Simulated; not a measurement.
In doubt: masses and optical values from hybrid runs of this build are listed as unsure (in some of the runs), which bears on the screening that GW takes from such a start; one-shot GW on d or f shells is unsure, so the values of those runs are not to be relied on.

Two G0W0 runs on Cs2InAgCl6 (Fm-3m).

Symmetry: Fm-3m, No. 225, cubic system. Conventional cell: a = 10.469 Å, b = 10.469 Å, c = 10.469 Å, α = 90.00°, β = 90.00°, γ = 90.00°. Nearest to Cs lie 12 Cl at 3.70 Å. Nearest to In lie 6 Cl at 2.51 Å. Nearest to Ag lie 6 Cl at 2.72 Å. Nearest to Cl lie 1 In at 2.51 Å and 1 Ag at 2.72 Å and 4 Cs at 3.70 Å. Farther neighbours and most contacts between anions are not listed.

```cif
data_structure
_symmetry_space_group_name_H-M 'P 1'
_symmetry_Int_Tables_number 1
_cell_length_a 7.4027
_cell_length_b 7.4027
_cell_length_c 7.4027
_cell_angle_alpha 60.000
_cell_angle_beta 60.000
_cell_angle_gamma 60.000
_cell_volume 286.85
loop_
_atom_site_label
_atom_site_type_symbol
_atom_site_fract_x
_atom_site_fract_y
_atom_site_fract_z
_atom_site_occupancy
Cs1 Cs 0.25000 0.25000 0.25000 1
Cs2 Cs 0.75000 0.75000 0.75000 1
In3 In 0.00000 0.00000 0.00000 1
Ag4 Ag 0.50000 0.50000 0.50000 1
Cl5 Cl 0.76021 0.23979 0.23979 1
Cl6 Cl 0.23979 0.76021 0.23979 1
Cl7 Cl 0.23979 0.76021 0.76021 1
Cl8 Cl 0.76021 0.23979 0.76021 1
Cl9 Cl 0.23979 0.23979 0.76021 1
Cl10 Cl 0.76021 0.76021 0.23979 1
```

The cell and positions come from the Crystallography Open Database and are kept as given unless a step says otherwise. Spin-orbit coupling is left out unless a run names it.

The first (start PBE0, 4×4×4 mesh, 1573 empty bands, screening to 180 eV, hard PAW files; 1 × NVIDIA GB200 (shared by 2 runs) with 16 threads of Arm Neoverse V2, shared host) gave, on its mesh: starting gap 3.28 eV, G0W0 gap 3.78 eV, RPA ε∞ (mean) 2.69, 5.6 min.

Question: The second changes start from PBE0 to r2SCAN. What does it give?

It gave: starting gap 1.75 eV, G0W0 gap 3.15 eV, RPA ε∞ (mean) 3.09, 75 s. The G0W0 gap moves by −0.63 eV, −1.53 eV from the start and +0.90 eV from the correction. Σc changes by +0.69 eV at the valence top and −0.13 eV at the conduction bottom, and Σx − Vxc between them by +1.72 eV.

Limits: not at the basis limit; d shell near the gap, gap tends to lie low; no spin-orbit coupling.

[Paths, hosts, dates, memory and timing lines, banners, echoed tables and standing remarks are left out of the program output.]

[Logs are printed without paths, hosts, clocks, repeated set-up lines and the standing remarks that a program may print on its own settings, such as how far it seeks lower states.]

[Runs of the session that timed out or met a known fault of the program may be left out.]

[Cells called generated may have been cut or substituted from an entry of the Crystallography Open Database or the Materials Project.]

[Hosts, paths, dates, database ids (printed as entryN), source tags and the programs' standing remarks are cut or masked in the printed files.]
